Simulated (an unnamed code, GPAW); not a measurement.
# RbS3I (model structure): what the settings do to the optical spectrum

Aim: to see which settings the spectrum of RbS3I (model structure) depends on. The structure is a model built here, which may or may not match a known phase. It was built so: All K replaced by Rb and O replaced by S in the R3m structure of KIO3. The cell is first relaxed with the unnamed code.

Main program and level: GPAW 26.7.0; DFT, RPBE, plane-wave PAW (GPAW data sets), scalar-relativistic, RPA, optical limit.

## (1) Set-up

Symmetry: R3m, No. 160, trigonal system. The conventional cell has a = 7.755 Å, b = 7.755 Å, c = 9.694 Å, α = 90.00°, β = 90.00°, γ = 120.00°. Nearest to I lie 3 S at 2.19 Å and 7 Rb at 4.73 to 4.79 Å. Rb has 12 S at 3.69 to 4.25 Å and 7 I at 4.73 to 4.79 Å nearest. S has 1 I at 2.19 Å and 4 Rb at 3.69 to 4.25 Å nearest. All K replaced by Rb and O replaced by S in the R3m structure of KIO3. Farther neighbours and most contacts between anions are not listed.

## (2) Relaxation

The structure was built or cut out here, so it is relaxed before any spectrum is computed.

This step: DFT, RPBE, plane-wave PAW, default files, scalar-relativistic, relaxation (unnamed code).

Contents of input.yaml:

```yaml
crystal:
  lattice:
    - [3.877722, 2.23880384, 3.23131267]
    - [-3.877722, 2.23880384, 3.23131267]
    - [0.0, -4.47760768, 3.23131267]
  atoms:
    - { symbol: I, position: [0.5, 0.5, 0.5] }
    - { symbol: Rb, position: [0.0093, 0.0093, 0.0093] }
    - { symbol: S, position: [0.1072, 0.5442, 0.5442] }
    - { symbol: S, position: [0.5442, 0.5442, 0.1072] }
    - { symbol: S, position: [0.5442, 0.1072, 0.5442] }
kpoints:
  mp_grid: { grid: [4, 4, 4] }
scf:
  occupations: { method: fermi_dirac, width: 0.05 }
hamiltonian:
  xc: rpbe
output:
  forces: true
  stress: true
relax:
  f_tol: 0.02
  max_steps: 50
  cell: {}
```

The run is started by

```sh
$ dft run input.yaml --threads 1 --pin off --max-ram 4096MiB --backend cpu --events-out ev --progress --plain --runs-dir out
```

Numbers of over 12 decimals in the logs are rounded to 6 here.

The program printed:

```text
Engine: dft, aarch64-unknown-linux-gnu
Pseudopotentials: kind: paw
Pseudopotential: I, paw, valence charge 17, recommended cutoff 420 eV (normal), I.paw
Pseudopotential: Rb, paw, valence charge 9, recommended cutoff 420 eV (normal), Rb.paw
Pseudopotential: S, paw, valence charge 6, recommended cutoff 420 eV (normal), S.paw
Functional definition: RPBE
  parameter kappa = 0.804
[...]
cell:  # Å, volume = 209.8200 Å³
    - [3.780791, 2.182841, 4.237316]
    - [-3.780791, 2.182841, 4.237316]
    - [3.424041397707239e-17, -4.365682, 4.237316]
  atoms:
    - { symbol: I, position: [0.479385, 0.479385, 0.479385] }
    - { symbol: Rb, position: [-0.012468, -0.012468, -0.012468] }
    - { symbol: S, position: [0.080001, 0.578991, 0.578991] }
    - { symbol: S, position: [0.578991, 0.578991, 0.080001] }
    - { symbol: S, position: [0.578991, 0.080001, 0.578991] }
[key lines of the parts left out:]
SCF converged after 9 iterations
Free energy (F): -13512.828669 eV
Fermi energy:    2.205859 eV
P = ⅓ Tr σ = 0.0032 GPa (0.032 kbar)
```

The job ended after 73 s (1 thread of Arm Neoverse V2, shared host; peak memory 0.41 GiB).

Relaxation path:

| step | energy less that of the first step (eV) | largest force component (eV/Å) | pressure (GPa) | volume (Å³) |
| --- | --- | --- | --- | --- |
| 1 | 0.0000 | 2.6860 | 6.97 | 168.32 |
| 2 | -0.7191 | 0.1510 | 0.38 | 179.40 |
| 3 | -0.7859 | 0.2058 | 0.18 | 184.80 |
| 4 | -0.8398 | 0.0291 | 0.13 | 191.24 |
| 5 | -0.8727 | 0.0993 | 0.16 | 195.15 |
| 6 | -0.8895 | 0.1071 | 0.10 | 197.57 |
| 7 | -0.8919 | 0.0319 | 0.02 | 197.16 |
| 8 | -0.8922 | 0.0110 | -0.02 | 196.62 |
| 9* | -0.9122 | 0.0123 | 0.15 | 196.62 |
| 10 | -0.9241 | 0.0884 | 0.19 | 200.18 |
| 11 | -0.9323 | 0.0886 | 0.02 | 206.81 |
| 12 | -0.9333 | 0.0350 | 0.03 | 209.83 |
| 13 | -0.9334 | 0.0011 | 0.00 | 209.82 |
| 14* | -0.9340 | 0.0012 | 0.00 | 209.82 |

Relaxation steps marked * repeat the geometry before them on a plane-wave basis chosen anew for their cell, so energy and pressure can jump there.

The run keeps the 6 symmetry operations that it works with, so distortions that break them were not tested.

| cell as run | before | after | change |
| --- | --- | --- | --- |
| a (Å) | 5.522 | 6.084 | +10.2 % |
| b (Å) | 5.522 | 6.084 | +10.2 % |
| c (Å) | 5.522 | 6.084 | +10.2 % |
| α (°) | 89.22 | 76.84 | -13.9 % |
| β (°) | 89.22 | 76.84 | -13.9 % |
| γ (°) | 89.22 | 76.84 | -13.9 % |
| volume (Å³/atom) | 33.66 | 41.96 | +24.7 % |

The atoms that moved most (Å, as changes of fractional coordinates times the final cell):

| atom | dx | dy | dz | length |
| --- | --- | --- | --- | --- |
| S4 | 0.000 | 0.271 | 0.180 | 0.325 |
| S5 | 0.234 | -0.135 | 0.180 | 0.325 |
| S3 | -0.234 | -0.135 | 0.180 | 0.325 |
| Rb2 | 0.000 | 0.000 | -0.277 | 0.277 |
| I1 | 0.000 | 0.000 | -0.262 | 0.262 |

The relaxed structure:

```
I Rb S
1.0
     3.78079    2.18284    4.23732
    -3.78079    2.18284    4.23732
     0.00000   -4.36568    4.23732
I Rb S
1 1 3
Direct
  0.47938 0.47938 0.47938
  0.98753 0.98753 0.98753
  0.08000 0.57899 0.57899
  0.57899 0.57899 0.08000
  0.57899 0.08000 0.57899
```

The relaxation ends with a largest force component of 0.0012 eV/Å and a pressure of 0.00 GPa.

## (3) Ground state

The self-consistent density comes first; it also tells whether there is a gap, which decides the occupations and the need for a Drude term.

This step: DFT, RPBE, plane-wave PAW (GPAW data sets), scalar-relativistic, ground state (GPAW 26.7.0).

Contents of gs.py:

```python
from ase import Atoms
from ase.dft.bandgap import bandgap
from gpaw import GPAW, PW, FermiDirac

atoms = Atoms(['I', 'Rb', 'S', 'S', 'S'],
              cell=[[3.78079118, 2.18284081, 4.23731599],
                    [-3.78079118, 2.18284081, 4.23731599],
                    [0.00000000, -4.36568161, 4.23731599]],
              scaled_positions=[[0.47938464, 0.47938464, 0.47938464],
                                [0.98753239, 0.98753239, 0.98753239],
                                [0.08000068, 0.57899114, 0.57899114],
                                [0.57899114, 0.57899114, 0.08000068],
                                [0.57899114, 0.08000068, 0.57899114]],
              pbc=[True, True, True])
atoms.calc = GPAW(mode=PW(500), xc='RPBE', kpts={'size': (4, 4, 4), 'gamma': True},
                  occupations=FermiDirac(0.05), maxiter=150, txt='gs.txt')
print('energy (eV)', atoms.get_potential_energy())
print('Fermi level (eV)', atoms.calc.get_fermi_level())
print('valence electrons', atoms.calc.get_number_of_electrons())
print('gap (eV)', bandgap(atoms.calc, output=None)[0])
print('direct gap (eV)', bandgap(atoms.calc, direct=True, output=None)[0])
atoms.calc.write('gs.gpw')
```

The run is started by

```sh
$ OMP_NUM_THREADS=1 python gs.py
```

The program printed:

```text
__  _  _
 | _ |_)|_||  |
 |__||  | ||/\| - 26.7.0

Versions:
  Python: 3.12.14
  ASE:    3.29.0
  Numpy:  2.5.5
  Scipy:  1.18.1
  Libxc:  7.0.0

Input parameters:
  mode=PW(ecut=500.0),
  kpts=MonkhorstPack(size=(4, 4, 4), gamma=True),
  maxiter=150,
  occupations=Occupations(name='fermi-dirac', width=0.05, fixmagmom=False),
  xc=XC(name='RPBE')

Diagonalizing LCAO Hamiltonian
Converting LCAO to pw mode

[...]
|          9 |        -4.228 |     2.000 |
|         10 |        -3.916 |     2.000 |
[...]
|         19 |         3.651 |     0.000 |
|         20 |         4.631 |     0.000 |

Gap: 1.020 eV
Transition (v -> c):
  (s=0, k=23, n=16, [0.50, 0.50, 0.50]) -> (s=0, k=23, n=17, [0.50, 0.50, 0.50])
No difference between direct/indirect transitions

--- standard output ---
energy (eV) -13.318005
Fermi level (eV) 1.193647
valence electrons 34.0
gap (eV) 1.019798
direct gap (eV) 1.019798
[key lines of the parts left out:]
Converged in 9 steps
Free energy:     -13.318006
dipole moment: (0.000000, 0.000000, 27.293904)  # |e|*Ang
```

Read-outs, printed or worked out from the files:

| Quantity | Value |
| --- | --- |
| energy | -13.32 eV |
| Fermi energy | 1.194 eV |
| gap on the k-mesh | 1.020 eV |
| direct gap on the mesh | 1.020 eV |
| electrons | 34 |

There is a gap, 1.02 eV on this mesh (points off the mesh can give less), so no carriers' term is needed.

## (4) Bands for the response

The response needs many more empty bands than the density does.

This step: DFT, RPBE, plane-wave PAW (GPAW data sets), scalar-relativistic, bands at fixed density (GPAW 26.7.0).

Contents of nscf.py:

```python
from ase.dft.bandgap import bandgap
from gpaw import GPAW, FermiDirac

calc = GPAW('gs.gpw').fixed_density(kpts={'size': (6, 6, 6), 'gamma': True}, nbands=89, convergence={'bands': 83},
                                    occupations=FermiDirac(0.001), txt='nscf.txt')
print('gap (eV)', bandgap(calc, output=None)[0])
print('direct gap (eV)', bandgap(calc, direct=True, output=None)[0])
print('top band over the Fermi level (eV)', min(calc.get_eigenvalues(kpt=k)[82] for k in range(len(calc.get_ibz_k_points()))) - calc.get_fermi_level())
calc.write('full.gpw', mode='all')
```

The run is started by

```sh
$ OMP_NUM_THREADS=1 python nscf.py
```

The program printed:

```text
Diagonalizing LCAO Hamiltonian
Converting LCAO to pw mode
convergence criteria:
- Maximum integral of absolute [eigenst]ate change: 4e-08 eV^2 / valence electron
maximum number of iterations: 150

SCF iterations
|iter     |      energy | eigst |  dens |
|iter:   1||             | +3.77 |       |
|iter:   2||             | +2.50 |       |
|iter:   3||             | +1.55 |       |
[...]
|iter:  17||             | -6.97 |       |
|iter:  18||             | -7.33 |       |
|iter:  19||             | -7.62c|       |
SCF steps: 19
  __  _  _
 | _ |_)|_||  |
 |__||  | ||/\| - 26.7.0

Versions:
  Python: 3.12.14
  ASE:    3.29.0
  Numpy:  2.5.5
  Scipy:  1.18.1
  Libxc:  7.0.0

Input parameters:
  mode=PW(ecut=500.0),
  convergence={'bands': 83},
  gpts=array([32, 32, 32]),
  kpts=MonkhorstPack(size=(6, 6, 6), gamma=True),
  maxiter=150,
  nbands=89,
  occupations=Occupations(name='fermi-dirac', width=0.001, fixmagmom=False),
  parallel={},
  xc=XC(name='RPBE')

--- standard output ---
gap (eV) 1.019798
direct gap (eV) 1.019798
top band over the Fermi level (eV) 23.677439
```

## (5) Dielectric function, RPA

Local fields let the induced charge screen the field inside the cell, which as a rule lowers ε, most along directions where the density is uneven.

This step: DFT, RPBE, plane-wave PAW (GPAW data sets), scalar-relativistic, RPA, optical limit (GPAW 26.7.0).

Contents of df.py:

```python
from gpaw.response.df import DielectricFunction

df = DielectricFunction('full.gpw', frequencies={'type': 'nonlinear', 'domega0': 0.03, 'omega2': 8},
                        ecut=50,
                        eta=0.2,
                        nbands=83,
                        txt='df.txt')
for direction in ['x', 'z']:
    df.get_dielectric_function(xc='RPA', direction=direction, filename=f'df_{direction}.csv')
```

The run is started by

```sh
$ OMP_NUM_THREADS=1 python df.py
```

The program printed:

```text
Using integrator: PointIntegrator
NonLinearFrequencyDescriptor(from 0.000 to 51.418 eV, 469 points)
Nonperiodic BCs:  [False False False]
Using integrator: PointIntegrator
NonLinearFrequencyDescriptor(from 0.000 to 51.418 eV, 469 points)
Nonperiodic BCs:  [False False False]

Calculating chi0 body with:
    Ground state adapter containing:
    Number of spins: 1
    Number of kpoints: 216
    Number of irreducible kpoints: 68
    Number of completely occupied states: 17
    Number of partially occupied states: 17

    Linear response parametrization:
    q_c: [0.0, 0.0, 0.0]
[...]
Calculating chi0 optical extensions with:
    Ground state adapter containing:
    Number of spins: 1
    Number of kpoints: 216
    Number of irreducible kpoints: 68
    Number of completely occupied states: 17
    Number of partially occupied states: 17

    Linear response parametrization:
    Number of frequency points: 469
    Planewave cutoff: 50.0
    Number of bands: 83
    Number of planewaves: 185
    Broadening (eta): 0.2
Integrating chi0 head and wings.

Symmetries of q_c:
    Direct symmetries (Uq -> q): 2
    Indirect symmetries (TUq -> q): 2
In total 4 allowed symmetries.

68 groups of equivalent kpoints. 68.518519% reduction.

Integral kind: spectral function wings
```

Numbers from this step:

* electronic dielectric constant ε∞, mean over x, y and z (by symmetry where fewer were run): 3.697

The Im ε has structure finer than the step of the table below, so its rows give means over 1 eV, whole bins alone (the curve runs from 0 to 23.6 eV). Peaks (eV: height): E ∥ x 2.4: 2.96, 4.7: 2.61, 7.2: 2.86; E ∥ z 2.9: 1.02, 7.5: 1.92, 9.2: 1.48.

Sum at mesh points, not converged in k; values under the direct gap are tails of Lorentzian lines. The Im ε by photon energy; means over each step:

| photon energy (eV) | E ∥ x | E ∥ z |
| --- | --- | --- |
| 1 | 0.390 | 0.0719 |
| 2 | 2.33 | 0.562 |
| 3 | 2.47 | 0.846 |
| 4 | 1.50 | 0.310 |
| 5 | 1.49 | 0.412 |
| 6 | 1.33 | 0.819 |
| 7 | 2.62 | 1.45 |
| 8 | 2.60 | 1.43 |
| 9 | 2.50 | 1.29 |
| 10 | 1.90 | 1.38 |
| 11 | 1.27 | 1.31 |
| 12 | 0.910 | 1.16 |
| 13 | 0.842 | 1.18 |
| 14 | 0.772 | 1.20 |
| 15 | 0.739 | 1.05 |
| 16 | 0.654 | 0.873 |
| 17 | 0.613 | 0.788 |
| 18 | 0.527 | 0.682 |
| 19 | 0.490 | 0.701 |
| 20 | 0.478 | 0.610 |
| 21 | 0.390 | 0.542 |
| 22 | 0.354 | 0.501 |
| 23 | 0.356 | 0.466 |

## (6) Fewer bands

Transitions reach only as high as the empty bands summed, and the bands left out also lower the static response.

df.py: that of step 5 with these lines changed.

```diff
@@ -5,5 +5,5 @@
                         eta=0.2,
-                        nbands=83,
+                        nbands=39,
                         txt='df.txt')
-for direction in ['x', 'z']:
+for direction in ['x']:
     df.get_dielectric_function(xc='RPA', direction=direction, filename=f'df_{direction}.csv')
```

The run is started by

```sh
$ OMP_NUM_THREADS=1 python df.py
```

The program printed:

```text
Using integrator: PointIntegrator
NonLinearFrequencyDescriptor(from 0.000 to 38.307 eV, 429 points)
Nonperiodic BCs:  [False False False]
Using integrator: PointIntegrator
NonLinearFrequencyDescriptor(from 0.000 to 38.307 eV, 429 points)
Nonperiodic BCs:  [False False False]

Calculating chi0 body with:
    Ground state adapter containing:
    Number of spins: 1
    Number of kpoints: 216
    Number of irreducible kpoints: 68
    Number of completely occupied states: 17
    Number of partially occupied states: 17

    Linear response parametrization:
    q_c: [0.0, 0.0, 0.0]
[...]
Calculating chi0 optical extensions with:
    Ground state adapter containing:
    Number of spins: 1
    Number of kpoints: 216
    Number of irreducible kpoints: 68
    Number of completely occupied states: 17
    Number of partially occupied states: 17

    Linear response parametrization:
    Number of frequency points: 429
    Planewave cutoff: 50.0
    Number of bands: 39
    Number of planewaves: 185
    Broadening (eta): 0.2
Integrating chi0 head and wings.

Symmetries of q_c:
    Direct symmetries (Uq -> q): 2
    Indirect symmetries (TUq -> q): 2
In total 4 allowed symmetries.

68 groups of equivalent kpoints. 68.518519% reduction.

Integral kind: spectral function wings
```

This step gave:

| Quantity | Value |
| --- | --- |
| electronic dielectric constant ε∞ along x | 4.151 |

The runs together. Im ε against photon energy; read off at these points:

| photon energy (eV) | base run | fewer bands |
| --- | --- | --- |
| 0.00 | 0 | 0 |
| 0.50 | 0.0822 | 0.0794 |
| 1.00 | 0.274 | 0.265 |
| 1.50 | 1.11 | 1.07 |
| 2.00 | 2.52 | 2.43 |
| 2.36 | 2.96 | 2.87 |
| 2.50 | 2.85 | 2.77 |
| 3.00 | 2.65 | 2.56 |
| 3.50 | 1.84 | 1.76 |
| 4.00 | 1.33 | 1.20 |
| 4.50 | 1.98 | 1.61 |
| 4.70 | 2.61 | 2.45 |
| 4.75 | 2.48 | 2.53 |
| 5.00 | 1.20 | 1.36 |
| 5.50 | 0.857 | 0.848 |
| 6.00 | 1.28 | 1.22 |
| 6.50 | 2.10 | 1.97 |
| 7.00 | 2.79 | 2.63 |
| 7.15 | 2.86 | 2.70 |
| 7.50 | 2.79 | - |
| 8.00 | 2.55 | - |
| 8.50 | 2.67 | - |
| 9.00 | 2.48 | - |
| 9.50 | 2.22 | - |
| 10.00 | 1.84 | - |
| 10.50 | 1.74 | - |
| 11.00 | 1.22 | - |
| 11.50 | 0.928 | - |
| 12.00 | 0.909 | - |
| 12.50 | 0.894 | - |
| 13.00 | 0.841 | - |
| 13.50 | 0.797 | - |
| 14.00 | 0.755 | - |
| 14.50 | 0.792 | - |
| 15.00 | 0.741 | - |
| 15.50 | 0.675 | - |
| 16.00 | 0.662 | - |
| 16.50 | 0.625 | - |
| 17.00 | 0.631 | - |
| 17.50 | 0.548 | - |
| 18.00 | 0.523 | - |
| 18.50 | 0.515 | - |
| 19.00 | 0.485 | - |
| 19.50 | 0.490 | - |
| 20.00 | 0.496 | - |
| 20.50 | 0.414 | - |
| 21.00 | 0.398 | - |
| 21.50 | 0.360 | - |
| 22.00 | 0.354 | - |
| 22.50 | 0.338 | - |
| 23.00 | 0.350 | - |
| 23.50 | 0.386 | - |

ε∞ along x goes from 4.27 to 4.15.

## (7) Local-field cutoff, 100 eV

Local fields come from the short-wavelength part of the response; the cutoff sets how many plane waves describe it.

Contents of df.py:

```python
from gpaw.response.df import DielectricFunction

df = DielectricFunction('full.gpw', frequencies={'type': 'nonlinear', 'domega0': 0.03, 'omega2': 8},
                        ecut=100,
                        eta=0.2,
                        nbands=83,
                        txt='df.txt')
for direction in ['z']:
    df.get_dielectric_function(xc='RPA', direction=direction, filename=f'df_{direction}.csv')
```

The run is started by

```sh
$ OMP_NUM_THREADS=1 python df.py
```

The program printed:

```text
Using integrator: PointIntegrator
NonLinearFrequencyDescriptor(from 0.000 to 51.418 eV, 469 points)
Nonperiodic BCs:  [False False False]
Using integrator: PointIntegrator
NonLinearFrequencyDescriptor(from 0.000 to 51.418 eV, 469 points)
Nonperiodic BCs:  [False False False]

Calculating chi0 body with:
    Ground state adapter containing:
    Number of spins: 1
    Number of kpoints: 216
    Number of irreducible kpoints: 68
    Number of completely occupied states: 17
    Number of partially occupied states: 17

    Linear response parametrization:
    q_c: [0.0, 0.0, 0.0]
[...]
Calculating chi0 optical extensions with:
    Ground state adapter containing:
    Number of spins: 1
    Number of kpoints: 216
    Number of irreducible kpoints: 68
    Number of completely occupied states: 17
    Number of partially occupied states: 17

    Linear response parametrization:
    Number of frequency points: 469
    Planewave cutoff: 100.0
    Number of bands: 83
    Number of planewaves: 457
    Broadening (eta): 0.2
Integrating chi0 head and wings.

Symmetries of q_c:
    Direct symmetries (Uq -> q): 2
    Indirect symmetries (TUq -> q): 2
In total 4 allowed symmetries.

68 groups of equivalent kpoints. 68.518519% reduction.

Integral kind: spectral function wings
```

This step gave:

```
electronic dielectric constant ε∞ along z : 2.553
```

The runs together. The Im ε by photon energy; read off at these points:

| photon energy (eV) | base run | local-field cutoff, 100 eV |
| --- | --- | --- |
| 0.00 | 0 | 0 |
| 0.50 | 0.0194 | 0.0192 |
| 1.00 | 0.0546 | 0.0540 |
| 1.50 | 0.213 | 0.210 |
| 2.00 | 0.612 | 0.607 |
| 2.50 | 0.708 | 0.702 |
| 2.94 | 1.02 | 1.01 |
| 3.00 | 1.00 | 1.00 |
| 3.50 | 0.600 | 0.610 |
| 4.00 | 0.267 | 0.266 |
| 4.50 | 0.206 | 0.204 |
| 5.00 | 0.419 | 0.412 |
| 5.50 | 0.677 | 0.665 |
| 6.00 | 0.870 | 0.861 |
| 6.50 | 0.905 | 0.896 |
| 7.00 | 1.46 | 1.45 |
| 7.50 | 1.92 | 1.92 |
| 8.00 | 1.40 | 1.42 |
| 8.50 | 1.03 | 1.03 |
| 9.00 | 1.36 | 1.29 |
| 9.15 | 1.48 | 1.46 |
| 9.22 | 1.48 | 1.49 |
| 9.50 | 1.39 | 1.44 |
| 10.00 | 1.33 | 1.35 |
| 10.50 | 1.47 | 1.48 |
| 11.00 | 1.29 | 1.29 |
| 11.50 | 1.21 | 1.20 |
| 12.00 | 1.14 | 1.14 |
| 12.50 | 1.17 | 1.17 |
| 13.00 | 1.15 | 1.15 |
| 13.50 | 1.27 | 1.27 |
| 13.60 | 1.28 | 1.28 |
| 14.00 | 1.21 | 1.21 |
| 14.50 | 1.08 | 1.07 |
| 15.00 | 1.07 | 1.06 |
| 15.50 | 0.962 | 0.960 |
| 16.00 | 0.871 | 0.869 |
| 16.50 | 0.794 | 0.794 |
| 17.00 | 0.819 | 0.822 |
| 17.50 | 0.695 | 0.699 |
| 18.00 | 0.671 | 0.675 |
| 18.50 | 0.722 | 0.723 |
| 19.00 | 0.718 | 0.720 |
| 19.50 | 0.648 | 0.651 |
| 20.00 | 0.604 | 0.603 |
| 20.50 | 0.571 | 0.568 |
| 21.00 | 0.546 | 0.535 |
| 21.50 | 0.535 | 0.529 |
| 22.00 | 0.490 | 0.485 |
| 22.50 | 0.485 | 0.478 |
| 23.00 | 0.463 | 0.463 |
| 23.50 | 0.448 | 0.448 |

ε∞ along z hardly moves (2.558 to 2.553).

(Continued in part 2 of 2.)

[Machine, clock and banner lines and Python warnings are left out of the logs.]

[Logs are printed without paths, hosts, clocks, repeated set-up lines and the standing remarks that a program may print on its own settings, such as how far it seeks lower states.]

[Hosts, paths, dates, database ids (printed as entryN), source tags and the programs' standing remarks are cut or masked in the printed files.]
